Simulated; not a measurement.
# Band gap of YF3 (Pnma) from density functionals to GW, part 2 of 2

Wanted: a ladder of band gaps for YF3 (Pnma), from density functionals to G0W0.

Density functionals, hybrids and G0W0, plane waves, PAW. Known limits of the many-body steps: finite bands, screening cutoff and k mesh; no spin-orbit coupling in G0W0.

So far. Step 9 (G0W0@PBE, 2×2×4 mesh, 798 empty bands, screening to 150 …): Over all 12 irreducible mesh points the G0W0 gap is 11.239 eV, direct, at k = Γ. The PBE gap of this run on the mesh is 7.892 eV. Other states bound it: the two that bound the G0W0 gap lie 8.000 eV apart in PBE, so state for state the correction is 11.239 − 8.000 = +3.239 eV, while gap against gap it is 11.239 − 7.892 = +3.347 eV.

In doubt: masses and optical values from hybrid runs of this build are listed as unsure (step 10), which bears on the screening that GW takes from such a start.

### Step 11. G0W0@LDA, 2×2×4 mesh, 798 empty bands, screening to 150 eV

This step: G0W0 on LDA, plane waves, PAW.

File input.yaml:

```yaml
crystal:
  lattice:
    - [6.3537, 0.0, 0.0]
    - [0.0, 6.8545, 0.0]
    - [0.0, 0.0, 4.3953]
  atoms:
    - { symbol: "Y", position: [0.3673, 0.25, 0.0591] }
    - { symbol: "Y", position: [0.1327, 0.75, 0.5591] }
    - { symbol: "Y", position: [0.8673, 0.25, 0.4409] }
    - { symbol: "Y", position: [0.6327, 0.75, 0.9409] }
    - { symbol: F, position: [0.5227, 0.25, 0.591] }
    - { symbol: F, position: [0.9773, 0.75, 0.091] }
    - { symbol: F, position: [0.0227, 0.25, 0.909] }
    - { symbol: F, position: [0.4773, 0.75, 0.409] }
    - { symbol: F, position: [0.1652, 0.0643, 0.3755] }
    - { symbol: F, position: [0.3348, 0.9357, 0.8755] }
    - { symbol: F, position: [0.6652, 0.4357, 0.1245] }
    - { symbol: F, position: [0.8348, 0.5643, 0.6245] }
    - { symbol: F, position: [0.8348, 0.9357, 0.6245] }
    - { symbol: F, position: [0.6652, 0.0643, 0.1245] }
    - { symbol: F, position: [0.3348, 0.5643, 0.8755] }
    - { symbol: F, position: [0.1652, 0.4357, 0.3755] }
kpoints:
  mp_grid: { grid: [2, 2, 4] }
hamiltonian:
  xc: lda
scf:
  occupations: { method: fixed }
gw:
  n_empty_bands: 798
  ecut_chi: 150.0
  qp_bands: [v4, c4]
  qp_kpoints: band_edges
  screening: { model: contour_deformation }
```

Command:

```sh
$ dft run input.yaml --threads 3 --pin off --max-ram 64512MiB --backend cuda --events-out ev --progress --plain --runs-dir out --devices 1 --max-vram 24GiB  # rebuilt from the run's record
```

Run time: 27 s. Hardware: 1 × NVIDIA H100 80GB HBM3 (shared by 3 runs) with 3 threads of AMD EPYC 7R13 (Zen 3), shared host; peak memory 2.5 GiB.

Numbers from this step:

```yaml
bands_summed: 862
rpa_eps_infinity_on_this_mesh_eigenvalues: 2.604, 2.660, 2.740
plane_waves_in_the_screening_matrix: 793
g0w0_gap_over_the_corrected_points: 11.22 eV
k_of_the_valence_top: 0, 0, 0
k_of_the_conduction_bottom: 0, 0, 0
starting_gap_on_the_mesh: 7.680 eV
z_at_the_valence_top: 0.7855
z_at_the_conduction_bottom: 0.8612
least_direct_g0w0_gap_over_the_corrected_points: 11.22 eV
```

Over all 12 irreducible mesh points the G0W0 gap is 11.219 eV, direct, at k = Γ. The LDA gap of this run on the mesh is 7.680 eV. Other states bound it: the two that bound the G0W0 gap lie 7.741 eV apart in LDA, so state for state the correction is 11.219 − 7.741 = +3.478 eV, while gap against gap it is 11.219 − 7.680 = +3.539 eV. G0W0@LDA against G0W0@HSE06 with 862 bands: 11.219 − 12.160 = −0.941 eV, with the same mesh, files and cutoffs, and both edges at the same k points.

### Step 12. Gap and time by level

Each gap is the least one over the points named; times are wall times on shared hosts, not benchmarks. A G0W0 time includes the run's own self-consistent start. Runs with listed points see these and the mesh alone, so an edge that moves elsewhere is missed. Rows marked * are further runs, not shown as steps, whose inputs differ from the G0W0 step on the same start in the columns given; solver thresholds can differ too.

| level | mesh | files, cutoff | bands summed, screening | points | gap (eV) | valence top | conduction bottom | least direct gap (eV) | time |
| --- | --- | --- | --- | --- | --- | --- | --- | --- | --- |
| LDA | 4×4×6 | soft_2 PAW, 420 eV | - | mesh and listed points | 7.680 | (0.000, 0.000, 0.500) | Γ | 7.741 | 5.1 s |
| PBE | 4×4×6 | soft_2 PAW, 420 eV | - | mesh and path | 7.892 | (0.000, 0.000, 0.500) | (0.000, 0.000, 0.500) | 7.892 | 6.4 s |
| PBE+SOC | 4×4×6 | soft_2 PAW, 420 eV | - | mesh and listed points | 7.892 | (0.000, 0.000, 0.500) | (0.000, 0.000, 0.500) | 7.892 | 9.7 s |
| r2SCAN | 4×4×6 | soft_2 PAW, 500 eV | - | mesh and listed points | 8.664 | (0.000, 0.000, 0.500) | (0.000, 0.000, 0.500) | 8.664 | 6 s |
| HSE06 | 2×2×4 | soft_2 PAW, 420 eV | - | mesh and listed points | 10.243 | Γ | Γ | 10.243 | 43 s |
| PBE0 | 2×2×4 | soft_2 PAW, 420 eV | - | mesh and listed points | 11.015 | Γ | Γ | 11.015 | 28 s |
| DDH-PBE0 | 2×2×4 | soft_2 PAW, 420 eV | - | mesh and listed points | 12.489 | Γ | Γ | 12.489 | 37 s |
| G0W0@PBE* | 2×2×4 | soft_2 PAW, 420 eV | 346, 75 eV | all 12 irreducible mesh points | 11.276 | Γ | Γ | 11.276 | 11 s |
| G0W0@PBE | 2×2×4 | soft_2 PAW, 420 eV | 862, 150 eV | all 12 irreducible mesh points | 11.239 | Γ | Γ | 11.239 | 23 s |
| G0W0@HSE06 | 2×2×4 | soft_2 PAW, 420 eV | 862, 150 eV | all 12 irreducible mesh points | 12.160 | Γ | Γ | 12.160 | 1.9 min |
| G0W0@LDA | 2×2×4 | soft_2 PAW, 420 eV | 862, 150 eV | all 12 irreducible mesh points | 11.219 | Γ | Γ | 11.219 | 27 s |

### Step 13. Summary of results

| Property | Result |
| --- | --- |
| LDA, over mesh and listed points | 7.680 eV |
| PBE, over mesh and path | 7.892 eV |
| PBE+SOC, over mesh and listed points | 7.892 eV |
| r2SCAN, over mesh and listed points | 8.664 eV |
| HSE06, over mesh and listed points | 10.243 eV |
| PBE0, over mesh and listed points | 11.015 eV |
| DDH-PBE0, over mesh and listed points | 12.489 eV |
| G0W0@PBE (862 bands, 2×2×4), over all 12 irreducible mesh points | 11.239 eV |
| G0W0@HSE06, over all 12 irreducible mesh points | 12.160 eV |
| G0W0@LDA, over all 12 irreducible mesh points | 11.219 eV |
| known limits | finite bands, screening cutoff and k mesh; no spin-orbit coupling in G0W0 |

The rows run from 7.680 eV (LDA) to 12.489 eV (DDH-PBE0). They differ in mesh, plane-wave cutoff, bands and screening cutoff of G0W0 and the points over which the gap was sought as well as in level, so only pairs that share these are like for like. PBE+SOC against PBE: 7.892 − 7.892 = +0.000 eV, with the same mesh, set of files (read in its fully relativistic form for the spin-orbit run) and cutoff, and both edges at the same k points. The spin-orbit run sees mesh and listed points alone, so its gap is an upper bound: the coupling can move an edge off these points, and the change over the zone, its sign included where it is small, is not known. PBE0 against HSE06: 11.015 − 10.243 = +0.772 eV, with the same mesh, files and cutoff, and both edges at the same k points. DDH-PBE0 against PBE0: 12.489 − 11.015 = +1.474 eV, with the same mesh, files and cutoff, and both edges at the same k points. G0W0@HSE06 against G0W0@PBE with 862 bands: 12.160 − 11.239 = +0.921 eV, with the same mesh, files and cutoffs, and both edges at the same k points. G0W0@LDA against G0W0@HSE06 with 862 bands: 11.219 − 12.160 = −0.941 eV, with the same mesh, files and cutoffs, and both edges at the same k points. The dielectric-dependent hybrid took 0.370 of exact exchange, against 0.25 in PBE0. G0W0@PBE (862 bands, 2×2×4) moves the gap of its own start on the mesh by 11.239 − 7.892 = +3.347 eV, with other states at the edges (they lie 8.000 eV apart at the start). Both edges that PBE shows over mesh and path lie at k points where levels were corrected. G0W0 has the valence top and conduction bottom at another k point than that. Levels at other points were not corrected, so a lower G0W0 gap elsewhere in the zone is not ruled out. G0W0@HSE06 moves the gap of its own start on the mesh by 12.160 − 10.243 = +1.917 eV, between the same two levels. Both edges that HSE06 shows over mesh and listed points lie at k points where levels were corrected. Levels at other points were not corrected, so a lower G0W0 gap elsewhere in the zone is not ruled out. G0W0@LDA moves the gap of its own start on the mesh by 11.219 − 7.680 = +3.539 eV, with other states at the edges (they lie 7.741 eV apart at the start). Both edges that LDA shows over mesh and listed points lie at k points where levels were corrected. G0W0 has the valence top at another k point than that. Levels at other points were not corrected, so a lower G0W0 gap elsewhere in the zone is not ruled out. What spin-orbit coupling does to the G0W0 levels was not computed, so no sum with the G0W0 gap is formed. For G0W0@PBE: from 346 bands and 75 eV to 862 bands and 150 eV the gap moves by 11.239 − 11.276 = −0.037 eV; bands and screening cutoff rise together, so their parts are not told apart. Two runs can't test a law of convergence, so the limit is not known. The other G0W0 rows are shown at one basis each (862 bands), so their distance from the limit is not known here. The G0W0 runs are scalar-relativistic. No pair of G0W0 runs that differ in the mesh alone is shown (2×2×4 is a supercell whose nearest images lie 13 Å apart), so the error from the mesh is not known here. G0W0 is shown with one set of atomic data (soft_2 PAW), so the error from the files is not known here.

[Paths, hosts, dates, memory and timing lines, banners, echoed tables and standing remarks are left out of the program output.]

[Logs are printed without paths, hosts, clocks, repeated set-up lines and the standing remarks that a program may print on its own settings, such as how far it seeks lower states.]

[Runs of the session that timed out or met a known fault of the program may be left out.]

[Cells called generated may have been cut or substituted from an entry of the Crystallography Open Database or the Materials Project.]

[Hosts, paths, dates, database ids (printed as entryN), source tags and the programs' standing remarks are cut or masked in the printed files.]

[Where an RPA ε∞ is given, it is that of the G0W0 mesh and is not shown converged in it. Names of k-points follow the symmetry that the program found, which can be lower than the space group named. Band edges on a path are those of the sampled points; other points can move an edge, and change direct to indirect where valleys lie close.]

[Hybrid gaps are those of their k-mesh and are not shown converged in it.]
